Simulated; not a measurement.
# Preparing CaWO4 (I4_1/a) as a host crystal

Aim: the runs on the perfect crystal CaWO4 (I4_1/a) that a defect calculation needs first.

Method: plane-wave PAW DFT, PBEsol; single point of the host's primitive cell on a dense mesh, in the first sound run; inputs show where later runs differ.

## (1) Starting point

It takes space group I4_1/a (No. 88, tetragonal). The conventional cell has a = 5.223 Å, b = 5.223 Å, c = 11.255 Å, α = 90.00°, β = 90.00°, γ = 90.00°. Ca has 8 O at 2.42 to 2.45 Å nearest. Nearest to W lie 4 O at 1.79 Å. Nearest to O lie 1 W at 1.79 Å and 2 Ca at 2.42 to 2.45 Å. Farther neighbours and most contacts between anions are not listed.

## (2) Primitive cell on a dense mesh

A dense mesh gives the host's converged energy, against which the supercell's sampling is tested.

Contents of dense/input.yaml:

```yaml
crystal:
  lattice:
    - [-2.611520642, 2.611520642, 5.6274002673]
    - [2.611520642, -2.611520642, 5.6274002673]
    - [2.611520642, 2.611520642, -5.6274002673]
  atoms:
    - { symbol: Ca, position: [0.25, 0.75, 0.5] }
    - { symbol: Ca, position: [0.5, 0.5, 0.0] }
    - { symbol: W, position: [0.75, 0.25, 0.5] }
    - { symbol: W, position: [0.0, 0.0, 0.0] }
    - { symbol: O, position: [0.1547145591, 0.7573044927, 0.0859641972] }
    - { symbol: O, position: [0.6713402955, 0.0687503619, 0.9140358028] }
    - { symbol: O, position: [0.5952854409, 0.4926955073, 0.4140358028] }
    - { symbol: O, position: [0.0786597045, 0.1812496381, 0.5859641972] }
    - { symbol: O, position: [0.5073044927, 0.9213402955, 0.1025899336] }
    - { symbol: O, position: [0.8187503619, 0.4047145591, 0.8974100664] }
    - { symbol: O, position: [0.2426955073, 0.3286597045, 0.3974100664] }
    - { symbol: O, position: [0.9312496381, 0.8452854409, 0.6025899336] }
basis:
  ecutwfc: 420
  xc_grid: 2
hamiltonian:
  xc: pbesol
kpoints:
  mp_grid: { grid: [8, 8, 8] }
scf:
  occupations: { method: fermi_dirac, width: 0.01 }
  max_iter: 80
```

On the command line:

```bash
dft run input.yaml --threads 4 --pin off --max-ram 15073MiB --backend cpu --events-out ev --progress --plain --runs-dir out
```

Numbers of over 12 decimals in the logs are rounded to 6 here.

The log of the run:

```text
Engine: dft, aarch64-unknown-linux-gnu
Pseudopotentials: kind: paw
Pseudopotential: Ca, paw, valence charge 10, recommended cutoff 420 eV (normal), Ca.paw
Pseudopotential: W, paw, valence charge 14, recommended cutoff 420 eV (normal), W.paw
Pseudopotential: O, paw, valence charge 6, recommended cutoff 420 eV (normal), O.paw
Functional definition: PBEsol
  exchange = pbesol_x
  correlation = pbesol_c
Crystal: 12 atoms, lattice volume = 153.516 Å³
Basis set: ecut = 420 eV, 3027 PW (Γ), exchange–correlation on 90×90×90 points (8 copies of the dense FFT grid, shifted against one another)
Bands: 60, of which v1, the nominal top of the filled ones, is band 48 counted from 1 (47 counted from 0)
Symmetry: 8 space group operations
Space group: I41/a (ITA 88), of the structure as read, at distance tolerance 5.4e-5 Å
k-points: 78 of 512
Non-local potential: Ca, projectors of the file, l = 0: 3, l = 1: 2, l = 2: 2
Non-local potential: W, projectors of the file, l = 0: 3, l = 1: 2, l = 2: 2, l = 3: 1
Non-local potential: O, projectors of the file, l = 0: 2, l = 1: 2, l = 2: 1
PAW form: soft (Blöchl's): semilocal exchange-correlation on the pseudo side does not see the compensation charge
PAW frozen core: Ca, regenerated for the run's functional, and the local potential with it (the file was generated under x = pbe(κ = 0.804, μ = 0.219515), c = pbe(β = 0.066725))
PAW frozen core: W, regenerated for the run's functional, and the local potential with it (the file was generated under x = pbe(κ = 0.804, μ = 0.219515), c = pbe(β = 0.066725))
PAW frozen core: O, regenerated for the run's functional, and the local potential with it (the file was generated under x = pbe(κ = 0.804, μ = 0.219515), c = pbe(β = 0.066725))
PAW one-centre angular grid: Ca, 110 points (default); XC on 64 Gauss nodes
PAW one-centre angular grid: W, 590 points (default); XC on 64 Gauss nodes
PAW one-centre angular grid: O, 110 points (default); XC on 64 Gauss nodes
Initial density: superposition of atomic densities (neutral atoms: chi_scale 0, normalization atom), corrected by the library's trained network
Initial wavefunctions: pseudopotential atomic-orbital guess
Functional: x = pbesol(κ = 0.804, μ = 0.123457), c = pbesol(β = 0.046)
SCF iter   1: F=—  HF=-28599.360599 eV  |F-HF|=—  |Δ(HF+E_count)|=         —  Δρ=1.62e-2  dr2=3.49e-1  ethr=1.77e-3  ⟨swp⟩=7.5  Hψ=20980  notcnv=0  defer=13
preconditioner: auto → Resta (q_TF=auto, 2.523 Å⁻¹)  ε∞=4.6  [insulator: Δε(μ)=3.918 eV  Ē_g=13.809 eV  σ=0.010 eV  W_gap=1.00  n_scr=36 (ndim 8)  ℏωp=26.1 eV  f_vac=0.038  D(μ)=0.00/eV (n_scr^D=0)  ε∞_Penn≈4.6]
SCF iter   2: F=—  HF=-28599.289336 eV  |F-HF|=—  |Δ(HF+E_count)|=   7.13e-2  Δρ=5.09e-3  dr2=4.57e-2  ethr=3.64e-4  ⟨swp⟩=2.0  Hψ=8000  notcnv=0  defer=624
SCF iter   3: F=—  HF=-28599.280866 eV  |F-HF|=—  |Δ(HF+E_count)|=   8.47e-3  Δρ=1.47e-3  dr2=3.40e-3  ethr=4.76e-5  ⟨swp⟩=2.0  Hψ=6235  notcnv=0  defer=234
automatic band count: iteration 3 solves 55 bands in place of 60: the levels show a gap, and the empty bands left out lie too high to hold charge; the band table lists the bands solved (type scf.n_extra_bands for more)
SCF iter   4: F=—  HF=-28599.280594 eV  |F-HF|=—  |Δ(HF+E_count)|=   2.72e-4  Δρ=3.31e-4  dr2=1.39e-4  ethr=3.54e-6  ⟨swp⟩=3.1  Hψ=7963  notcnv=0  defer=234
SCF iter   5: F=—  HF=-28599.280594 eV  |F-HF|=—  |Δ(HF+E_count)|=   3.59e-7  Δρ=7.03e-5  dr2=8.53e-6  ethr=1.45e-7  ⟨swp⟩=2.1  Hψ=6000  notcnv=0  defer=234
SCF iter   6: F=—  HF=-28599.280598 eV  |F-HF|=—  |Δ(HF+E_count)|=   3.33e-6  Δρ=1.98e-5  dr2=6.70e-7  ethr=8.89e-9  ⟨swp⟩=2.7  Hψ=8036  notcnv=0  defer=234
SCF iter   7: F=-28599.280599 eV  HF=-28599.280599 eV  |F-HF|=3.51e-8  |Δ(HF+E_count)|=   1.27e-6  Δρ=3.91e-6  dr2=2.77e-8  ethr=1.60e-10  ⟨swp⟩=2.3  Hψ=8417  notcnv=0
SCF 1 converged in 7 iterations: F = -28599.280599 eV  dr2 = 2.77e-8
  greatest PAW one-centre occupation: 1.000 electrons in one spin orbital (limit 2), on the W atom at site 3 (counted from 0), in its partial waves of l = 0
SCF converged after 7 iterations
Free energy (F): -28599.280599 eV
Harris-Foulkes:  -28599.280599 eV  (|F-HF|=3.51e-8)
Internal energy: -28599.280599 eV  (E = F + TS)
E sigma→0 (E₀):  -28599.280599 eV
Fermi energy:    9.477459 eV
--- Per-component energies (eV) ---
  E_band       = -781.094402
  E_kinetic    = 2847.399258
  E_local      = -6298.551504  (includes V_loc(G=0)·N_el)
  E_nonlocal   = 519.647530
  E_hartree    = 2189.308788
  E_xc         = -1381.687289
  E_vxc        = -1561.123348  (∫ρ·V_xc dr)
  E_paw        = -19762.963002  (= ΣΔE_a)
  E_vpaw       = -667.106277  (= ΣTr[D̂ρ^β])
  E_aug_tail   = 0.019412  (compensation charges beyond the density's cutoff)
  E_ewald      = -6713.417269
  E_core_change = 0.963476  (= ΣΔE_core)
  E_smearing   = -0.000000  (= −TS)
  E_closure    = -0.000000  (closes the sum)
  Σ components = -28599.280599   (vs F -28599.280599, Δ=0.00e0)
```

Elapsed: 7.7 s, on 4 threads of Arm Neoverse V1, shared host; peak memory 0.84 GiB.

## (3) Self-consistent run

This step: plane-wave PAW DFT, PBEsol; single point of the defect-free supercell, a test of its k-points.

System of this step: CaWO4 (I4_1/a). The cell holds 144 atoms: 24 Ca, 24 W and 96 O. Cell: a = 13.462 Å, b = 13.462 Å, c = 20.193 Å, α = 134.3°, β = 134.3°, γ = 66.6°.

Contents of pristine.sampling/input.yaml:

```yaml
crystal:
  lattice:
    - [-5.223041284, 5.223041284, 11.2548005346]
    - [5.223041284, -5.223041284, 11.2548005346]
    - [7.834561926, 7.834561926, -16.882200802]
  atoms:
    - { symbol: Ca, position: [0.125, 0.375, 0.1666666667] }
    - { symbol: Ca, position: [0.25, 0.25, 0.0] }
    - { symbol: W, position: [0.375, 0.125, 0.1666666667] }
    - { symbol: W, position: [0.0, 0.0, 0.0] }
    - { symbol: O, position: [0.0773572796, 0.3786522464, 0.0286547324] }
    - { symbol: O, position: [0.3356701478, 0.034375181, 0.3046786009] }
    - { symbol: O, position: [0.2976427204, 0.2463477536, 0.1380119343] }
    - { symbol: O, position: [0.0393298522, 0.090624819, 0.1953213991] }
    - { symbol: O, position: [0.2536522464, 0.4606701478, 0.0341966445] }
    - { symbol: O, position: [0.4093751809, 0.2023572796, 0.2991366888] }
    - { symbol: O, position: [0.1213477536, 0.1643298522, 0.1324700221] }
    - { symbol: O, position: [0.465624819, 0.4226427204, 0.2008633112] }
    - { symbol: Ca, position: [0.125, 0.375, 0.5] }
    - { symbol: Ca, position: [0.25, 0.25, 0.3333333333] }
    - { symbol: W, position: [0.375, 0.125, 0.5] }
    - { symbol: W, position: [0.0, 0.0, 0.3333333333] }
    - { symbol: O, position: [0.0773572796, 0.3786522464, 0.3619880657] }
    - { symbol: O, position: [0.3356701478, 0.034375181, 0.6380119343] }
    - { symbol: O, position: [0.2976427204, 0.2463477536, 0.4713452676] }
    - { symbol: O, position: [0.0393298522, 0.090624819, 0.5286547324] }
    - { symbol: O, position: [0.2536522464, 0.4606701478, 0.3675299779] }
    - { symbol: O, position: [0.4093751809, 0.2023572796, 0.6324700221] }
    - { symbol: O, position: [0.1213477536, 0.1643298522, 0.4658033555] }
    - { symbol: O, position: [0.465624819, 0.4226427204, 0.5341966445] }
    - { symbol: Ca, position: [0.125, 0.375, 0.8333333333] }
    - { symbol: Ca, position: [0.25, 0.25, 0.6666666667] }
    - { symbol: W, position: [0.375, 0.125, 0.8333333333] }
    - { symbol: W, position: [0.0, 0.0, 0.6666666667] }
    - { symbol: O, position: [0.0773572796, 0.3786522464, 0.6953213991] }
    - { symbol: O, position: [0.3356701478, 0.034375181, 0.9713452676] }
[... 108 atom lines left out ...]
    - { symbol: O, position: [0.7976427205, 0.7463477537, 0.8046786009] }
    - { symbol: O, position: [0.5393298522, 0.590624819, 0.8619880657] }
    - { symbol: O, position: [0.7536522463, 0.9606701478, 0.7008633112] }
    - { symbol: O, position: [0.909375181, 0.7023572795, 0.9658033555] }
    - { symbol: O, position: [0.6213477537, 0.6643298522, 0.7991366888] }
    - { symbol: O, position: [0.965624819, 0.9226427204, 0.8675299779] }
basis:
  ecutwfc: 420
  xc_grid: 2
hamiltonian:
  xc: pbesol
kpoints:
  mp_grid: { grid: [1, 1, 1] }
scf:
  occupations: { method: fermi_dirac, width: 0.01 }
  max_iter: 80
```

The log of the run:

```text
[...]
Crystal: 144 atoms, lattice volume = 1842.197 Å³
Basis set: ecut = 420 eV, 36007 PW (Γ), exchange–correlation on 180×180×270 points (8 copies of the dense FFT grid, shifted against one another)
Bands: 720, of which v1, the nominal top of the filled ones, is band 576 counted from 1 (575 counted from 0)
Symmetry: 24 space group operations
[...]
k-points: 1
[...]
SCF iter   1: F=—  HF=-343192.333047 eV  |F-HF|=—  |Δ(HF+E_count)|=         —  Δρ=1.62e-2  dr2=4.22e0  ethr=1.77e-3  ⟨swp⟩=6.0  Hψ=3048  notcnv=0  defer=31
[...]
SCF iter   8: F=-343191.367687 eV  HF=-343191.367687 eV  |F-HF|=1.71e-7  |Δ(HF+E_count)|=   1.75e-6  Δρ=4.22e-6  dr2=2.94e-7  ethr=8.68e-11  ⟨swp⟩=1.0  Hψ=1639  notcnv=0
SCF 1 converged in 8 iterations: F = -343191.367687 eV  dr2 = 2.94e-7
[...]
SCF converged after 8 iterations
Free energy (F): -343191.367687 eV
[...]
Internal energy: -343191.367687 eV  (E = F + TS)
E sigma→0 (E₀):  -343191.367687 eV
Fermi energy:    9.476908 eV
[...]
```

Run time: 40 s. Hardware: 4 threads; peak memory 3.4 GiB.

This step gave:

```yaml
energy_over_dense_mesh: -3.47e-6 eV/atom
```

[end of part 1 of 3]

[Logs are printed without paths, hosts, clocks, repeated set-up lines and the standing remarks that a program may print on its own settings, such as how far it seeks lower states.]

[Hosts, paths, dates, database ids (printed as entryN), source tags and the programs' standing remarks are cut or masked in the printed files.]

[Runs of the host that timed out are not shown.]

[For some hosts the program warned that the k-mesh of the response run may be too coarse for force constants and the static dielectric constant; such warnings are not always shown.]
